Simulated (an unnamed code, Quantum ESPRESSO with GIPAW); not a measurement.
**Shieldings and field gradients in ZrO2**

Wanted: NMR shieldings and quadrupolar couplings for each site of ZrO2.

Main program and level: Quantum ESPRESSO with GIPAW 8.0dev (patched build); DFT, PBEsol, plane-wave PAW (pslibrary 1.0.0 recipes), scalar-relativistic, GIPAW; a patched development version of the program.

**1. The structure**

The structure is tetragonal, space group I4_1/amd (No. 141). Conventional cell: a = 4.015 Å, b = 4.015 Å, c = 10.692 Å, α = 90.00°, β = 90.00°, γ = 90.00°. Nearest to Zr lie 6 O at 2.07 to 2.15 Å. O has 3 Zr at 2.07 to 2.15 Å nearest. Farther neighbours and most contacts between anions are not listed.

The cell is a computed entry of the Materials Project; it need not be the form that is stable at ambient conditions.

This structure had its atoms relaxed beforehand (DFT, PBEsol, plane-wave PAW (pslibrary 1.0.0 recipes), Quantum ESPRESSO with GIPAW), starting from the database entry, since shieldings follow bond lengths closely.

**2. Ground state**

GIPAW is a response on top of the ground state, so the wavefunctions come first. Their errors pass straight into the induced current, hence the tight threshold. No empty states are asked for: the response is solved without them. The mesh has a spacing of 0.37 Å⁻¹ at most. The PAW files were made with ld1.x from the pslibrary 1.0.0 recipes, with GIPAW reconstruction switched on.

Input file run_scf.py:

```python
from ase import Atoms
from ase.calculators.espresso import Espresso, EspressoProfile

atoms = Atoms(
    ['Zr', 'Zr', 'O', 'O', 'O', 'O'],
    cell=[
        [-2.00760219, 2.00760219, 5.34588673],
        [2.00760219, -2.00760219, 5.34588673],
        [2.00760219, 2.00760219, -5.34588673],
    ],
    scaled_positions=[
        [0.75000000, 0.25000000, 0.50000000],
        [0.00000000, 0.00000000, 0.00000000],
        [0.54888790, 0.04888790, 0.50000000],
        [0.95111210, 0.45111210, 0.50000000],
        [0.20111210, 0.20111210, 0.00000000],
        [0.79888790, 0.79888790, -0.00000000],
    ],
    pbc=True,
)
atoms.calc = Espresso(
    profile=EspressoProfile(command='mpirun -np 4 pw.x -nk 4', pseudo_dir='./'),
    pseudopotentials={
        'Zr': 'Zr.pbesol-spn-kjpaw_psl.1.0.0-gipaw.UPF',
        'O': 'O.pbesol-n-kjpaw_psl.1.0.0-gipaw.UPF',
    },
    input_data={
        'control': {'calculation': 'scf', 'prefix': 'x', 'outdir': './tmp/'},
        'system': {'ecutwfc': 55, 'ecutrho': 330, 'nbnd': 24},
        'electrons': {'conv_thr': 1.0e-10, 'mixing_beta': 0.7, 'electron_maxstep': 100},
    },
    kpts=(6, 6, 6),
    koffset=(0, 0, 0),
)
print('energy', atoms.get_potential_energy(), 'eV')
```

ASE writes espresso.pwi from it and starts pw.x, whose log goes to espresso.pwo.

Input file espresso.pwi:

```
&CONTROL
   calculation      = 'scf'
   outdir           = './tmp/'
   prefix           = 'x'
   pseudo_dir       = './'
/
&SYSTEM
   nbnd             = 24
   ecutwfc          = 55
   ecutrho          = 330
   ntyp             = 2
   nat              = 6
   ibrav            = 0
/
&ELECTRONS
   electron_maxstep = 100
   conv_thr         = 1e-10
   mixing_beta      = 0.7
/
&IONS
/
&CELL
/
&FCP
/
&RISM
/
ATOMIC_SPECIES
Zr 91.224 Zr.pbesol-spn-kjpaw_psl.1.0.0-gipaw.UPF
O 15.999 O.pbesol-n-kjpaw_psl.1.0.0-gipaw.UPF

K_POINTS automatic
6 6 6  0 0 0

CELL_PARAMETERS angstrom
-2.00760219000000 2.00760219000000 5.34588673000000
2.00760219000000 -2.00760219000000 5.34588673000000
2.00760219000000 2.00760219000000 -5.34588673000000

ATOMIC_POSITIONS angstrom
Zr 0.0000000000 2.0076021900 2.6729433650  
Zr 0.0000000000 0.0000000000 0.0000000000  
O 0.0000000000 2.0076021900 0.5226983517  
O 0.0000000000 2.0076021900 4.8231883783  
O -0.0000000000 0.0000000000 2.1502450133  
O 0.0000000000 -0.0000000000 8.5415284467
```

Run with:

```console
python run_scf.py
```

The log of the run:

```text
Warning: card &CELL ignored
Warning: card &FCP ignored
Warning: card &RISM ignored

     using ibrav=0 with symmetry is DISCOURAGED, use correct ibrav instead

     bravais-lattice index     =            0
     lattice parameter (alat)  =      11.4386  a.u.
     unit-cell volume          =     581.6097 (a.u.)^3
     number of atoms/cell      =            6
     number of atomic types    =            2
     number of electrons       =        48.00
     number of Kohn-Sham states=           24
     kinetic-energy cutoff     =      55.0000  Ry
     charge density cutoff     =     330.0000  Ry
     scf convergence threshold =      1.0E-10
     mixing beta               =       0.7000
     number of iterations used =            8  plain     mixing
     Exchange-correlation= SLA-PW-PSX-PSC
                           (   1   4  10   8   0   0   0)
[...]
Zr               12.00    91.22400     Zr( 1.00)
     O                 6.00    15.99900     O ( 1.00)

     16 Sym. Ops., with inversion, found ( 8 have fractional translation)
[...]
number of k points=    30
[...]
Dense  grid:    58791 G-vectors     FFT dimensions: (  72,  72,  72)

     Smooth grid:    31999 G-vectors     FFT dimensions: (  60,  60,  60)

     Check: negative core charge=   -0.000004

     Initial potential from superposition of free atoms

     starting charge      47.9961, renormalised to      48.0000
     Starting wfcs are   42 randomized atomic wfcs

     Self-consistent Calculation

     iteration #  1     ecut=    55.00 Ry     beta= 0.70
     Davidson diagonalization with overlap
     ethr =  1.00E-02,  avg # of iterations =  1.0

     total energy              =    -770.49450999 Ry
     estimated scf accuracy    <       2.27833806 Ry

     iteration #  2     ecut=    55.00 Ry     beta= 0.70
     Davidson diagonalization with overlap
     ethr =  4.75E-03,  avg # of iterations =  6.4

     total energy              =    -771.40482303 Ry
     estimated scf accuracy    <       2.77453600 Ry

     iteration #  3     ecut=    55.00 Ry     beta= 0.70
     Davidson diagonalization with overlap
     ethr =  4.75E-03,  avg # of iterations =  2.0

     total energy              =    -771.30047925 Ry
     estimated scf accuracy    <       0.54178214 Ry

[...]
c_bands:  1 eigenvalues not converged
     c_bands: 2 eigenvalues not converged on the other pools
[...]
total energy              =    -771.78426508 Ry
[...]
iteration # 63     ecut=    55.00 Ry     beta= 0.70
     Davidson diagonalization with overlap
     ethr =  1.79E-11,  avg # of iterations =  2.1

     total energy              =    -771.78426508 Ry
     estimated scf accuracy    <          2.5E-09 Ry

     iteration # 64     ecut=    55.00 Ry     beta= 0.70
     Davidson diagonalization with overlap
     ethr =  5.11E-12,  avg # of iterations =  5.5

     End of self-consistent calculation
     [one-electron energies left out]

!    total energy              =    -771.78426508 Ry
     total all-electron energy =    -14988.121286 Ry
     estimated scf accuracy    <          5.7E-11 Ry

     The total energy is the sum of the following terms:
     one-electron contribution =    -116.66498968 Ry
     hartree contribution      =      83.95006264 Ry
     xc contribution           =     -65.34282427 Ry
     ewald contribution        =    -224.98707360 Ry
     one-center paw contrib.   =    -448.73944017 Ry

     convergence has been achieved in  64 iterations
[...]
JOB DONE.
```

Wall time 5.1 min (4 MPI ranks of Arm Neoverse V1, shared host); peak memory 0.69 GiB; 20 min of CPU time.

It converged in 64 cycles to an estimated accuracy of 6e-11 Ry, on 30 irreducible k-points.

**3. Magnetic response**

The job finds the current that a weak uniform field induces (applied as a long wave, q_gipaw) and the field that this current makes at each nucleus. On atoms with p or d valence electrons much of the paramagnetic part arises close to the nucleus, where the PAW partial waves rebuild the true states. pawproj makes the reconstruction use the PAW data sets' own projectors.

Input file nmr.in:

```
&inputgipaw
  job = 'nmr'
  prefix = 'x'
  tmp_dir = './tmp/'
  restart_mode = 'from_scratch'
  verbosity = 'low'
  q_gipaw = 0.01
  spline_ps = .true.
  conv_threshold = 1.0d-11
  use_nmr_macroscopic_shape = .false.
  pawproj(1) = .true.
  pawproj(2) = .true.
/
```

Run with:

```console
mpirun -np 4 gipaw.x -in nmr.in > nmr.out
```

The log of the run:

```text
[banner, memory and clock lines left out]
[a note of our patched build left out]

     Parallelizing q-star over 1 images

     IMPORTANT: XC functional enforced from input :
     Exchange-correlation= PBESOL
                           (   1   4  10   8   0   0   0)
     Any further DFT definition will be discarded
     Please, verify this is what you really want

     Check: negative core charge=   -0.000004
[...]
projs nearly linearly dependent: l=0  n1,n2= 1, 2  s=  0.99376748
[...]
alpha_pv=     93.7550 eV

     spline_ps is .false., expect some extrapolation errors

     q-space interpolation up to    66.00 Rydberg

     GIPAW job: nmr
     NMR macroscopic correction: no
[...]
Computing the magnetic susceptibility     isolve=0    ethr=  0.1000E-10
     Starting from scratch
     k-point #    1 of    30      pool #  1    cpu time:       1.1
[...]
End of magnetic susceptibility calculation

     f-sum rule (1st term):
           -49.6297          0.0000          0.0000
             0.0000        -49.6297          0.0000
            -0.0000          0.0000        -49.6278

     f-sum rule (2nd term):
            -0.6690         -0.0000          0.0000
            -0.0000         -0.6690          0.0000
            -0.0000         -0.0000         -0.6764

     f-sum rule (should be   -50.3012):
           -50.2987          0.0000          0.0000
             0.0000        -50.2987          0.0000
            -0.0000          0.0000        -50.3042

[... susceptibilities left out ...]
     Contributions to the NMR chemical shifts: -------------------------------

     Macroscopic shape contribution in ppm:                    0.00
             0.0000          0.0000          0.0000
             0.0000          0.0000          0.0000
             0.0000          0.0000          0.0000

     Core contribution in ppm:

     Atom  1  Zr  pos: (  0.000000  0.331668  0.441586)  core sigma:        3666.73
     Atom  2  Zr  pos: (  0.000000  0.000000  0.000000)  core sigma:        3666.73
     Atom  3  O   pos: (  0.000000  0.331668  0.086353)  core sigma:         270.50
     Atom  4  O   pos: (  0.000000  0.331668  0.796819)  core sigma:         270.50
     Atom  5  O   pos: ( -0.000000  0.000000  0.355233)  core sigma:         270.50
     Atom  6  O   pos: (  0.000000 -0.000000  1.411111)  core sigma:         270.50

     Bare contribution in ppm:

     Atom  1  Zr  pos: (  0.000000  0.331668  0.441586)  bare sigma:         -32.60
[...]
Atom  2  Zr  pos: (  0.000000  0.000000  0.000000)  bare sigma:         -32.60
[...]
Atom  3  O   pos: (  0.000000  0.331668  0.086353)  bare sigma:         -54.32
[...]
Atom  4  O   pos: (  0.000000  0.331668  0.796819)  bare sigma:         -54.32
[...]
Atom  5  O   pos: ( -0.000000  0.000000  0.355233)  bare sigma:         -54.32
[...]
Atom  6  O   pos: (  0.000000 -0.000000  1.411111)  bare sigma:         -54.32
[...]
Diamagnetic contribution in ppm:

     Atom  1  Zr  pos: (  0.000000  0.331668  0.441586)  dia sigma:         -27.39
[...]
Atom  2  Zr  pos: (  0.000000  0.000000  0.000000)  dia sigma:         -27.39
[...]
Atom  3  O   pos: (  0.000000  0.331668  0.086353)  dia sigma:          17.61
[...]
Atom  4  O   pos: (  0.000000  0.331668  0.796819)  dia sigma:          17.61
[...]
Atom  5  O   pos: ( -0.000000  0.000000  0.355233)  dia sigma:          17.61
[...]
Atom  6  O   pos: (  0.000000 -0.000000  1.411111)  dia sigma:          17.61
[...]
Paramagnetic contribution in ppm:

     Atom  1  Zr  pos: (  0.000000  0.331668  0.441586)  para sigma:       -3034.96
[...]
Atom  2  Zr  pos: (  0.000000  0.000000  0.000000)  para sigma:       -3034.96
[...]
Atom  3  O   pos: (  0.000000  0.331668  0.086353)  para sigma:        -195.62
[...]
Atom  4  O   pos: (  0.000000  0.331668  0.796819)  para sigma:        -195.62
[...]
Atom  5  O   pos: ( -0.000000  0.000000  0.355233)  para sigma:        -195.62
[...]
Atom  6  O   pos: (  0.000000 -0.000000  1.411111)  para sigma:        -195.62
[...]
Paramagnetic US occ-occ contribution in ppm:

     Atom  1  Zr  pos: (  0.000000  0.331668  0.441586)  para_oo sigma:         -12.77
[...]
Atom  2  Zr  pos: (  0.000000  0.000000  0.000000)  para_oo sigma:         -12.77
[...]
Atom  3  O   pos: (  0.000000  0.331668  0.086353)  para_oo sigma:           0.92
[...]
Atom  4  O   pos: (  0.000000  0.331668  0.796819)  para_oo sigma:           0.92
[...]
Atom  5  O   pos: ( -0.000000  0.000000  0.355233)  para_oo sigma:           0.92
[...]
Atom  6  O   pos: (  0.000000 -0.000000  1.411111)  para_oo sigma:           0.92
[...]
Paramagnetic US L_R Q_R contribution in ppm:

     Atom  1  Zr  pos: (  0.000000  0.331668  0.441586)  para_lq sigma:        1017.88
[...]
Atom  2  Zr  pos: (  0.000000  0.000000  0.000000)  para_lq sigma:        1017.88
[...]
Atom  3  O   pos: (  0.000000  0.331668  0.086353)  para_lq sigma:        -212.26
[...]
Atom  4  O   pos: (  0.000000  0.331668  0.796819)  para_lq sigma:        -212.26
[...]
Atom  5  O   pos: ( -0.000000  0.000000  0.355233)  para_lq sigma:        -212.26
[...]
Atom  6  O   pos: (  0.000000 -0.000000  1.411111)  para_lq sigma:        -212.26
[...]
Total NMR chemical shifts in ppm: ---------------------------------------
     (adopting the Simpson convention for anisotropy and asymmetry)-----------

     Atom  1  Zr  pos: (  0.000000  0.331668  0.441586)  Total sigma:        1576.88
          1646.4417         -0.0000          0.0000
             0.0000       1646.4417          0.0000
             0.0000          0.0000       1437.7588

     Zr      1    anisotropy:   -208.68    eta:    0.0000
[...]
Atom  2  Zr  pos: (  0.000000  0.000000  0.000000)  Total sigma:        1576.88
[... its tensor is left out ...]
     Atom  3  O   pos: (  0.000000  0.331668  0.086353)  Total sigma:        -173.17
          -158.2600         -0.0000         -0.0000
            -0.0000        -98.4877          0.0000
            -0.0000          0.0000       -262.7599

     O       3    anisotropy:   -134.39    eta:    0.6672
[...]
Atom  4  O   pos: (  0.000000  0.331668  0.796819)  Total sigma:        -173.17
[... its tensor is left out ...]
     Atom  5  O   pos: ( -0.000000  0.000000  0.355233)  Total sigma:        -173.17
[... its tensor is left out ...]
     Atom  6  O   pos: (  0.000000 -0.000000  1.411111)  Total sigma:        -173.17
[... its tensor is left out ...]
```

Run time: 18 min. Hardware: 4 MPI ranks; peak memory 0.49 GiB; 73 min of CPU time.

The f-sum rule is met to 0.0030 of 50.3 (0.006 %). Converged shieldings require that this miss be small, but a small miss does not prove them.

From the symmetric part of each tensor, with principal values σ11 ≤ σ22 ≤ σ33: σ_iso is their mean, the span is σ33 − σ11 and the skew 3(σ_iso − σ22)/span. (gipaw.x prints an anisotropy in another convention.)

```csv
site,atom no.,atoms in cell,σ_iso (ppm),span (ppm),skew
Zr,1,2,1577,209,-1.00
O,3,4,-173.2,164.3,-0.27
```

The macroscopic shape term is switched off. For a spherical sample the valence susceptibility of this run would add about 3 ppm to every site, a rough estimate, since the susceptibility converges slowly and lacks part of the PAW terms. Differences within the crystal don't depend on it, but shieldings of different compounds can't be compared to better than a few ppm without it.

An axis of order three or more runs through Zr, so two principal values coincide and the skew is ±1. In this run the largest span among the lighter atoms is that of O (site symmetry 2mm), with principal values -262.8, -158.3 and -98.5 ppm.

(Part 1 of 2 ends here.)

[Banner, clock, file and message-heading lines were taken out of the pw.x and gipaw.x logs.]

[Logs are printed without paths, hosts, clocks, repeated set-up lines and the standing remarks that a program may print on its own settings, such as how far it seeks lower states.]

[Hosts, paths, dates, database ids (printed as entryN), source tags and the programs' standing remarks are cut or masked in the printed files.]

[Where no reference line passes its bar on scatter, no shift is given, so a measured shift of this compound may stand uncompared.]
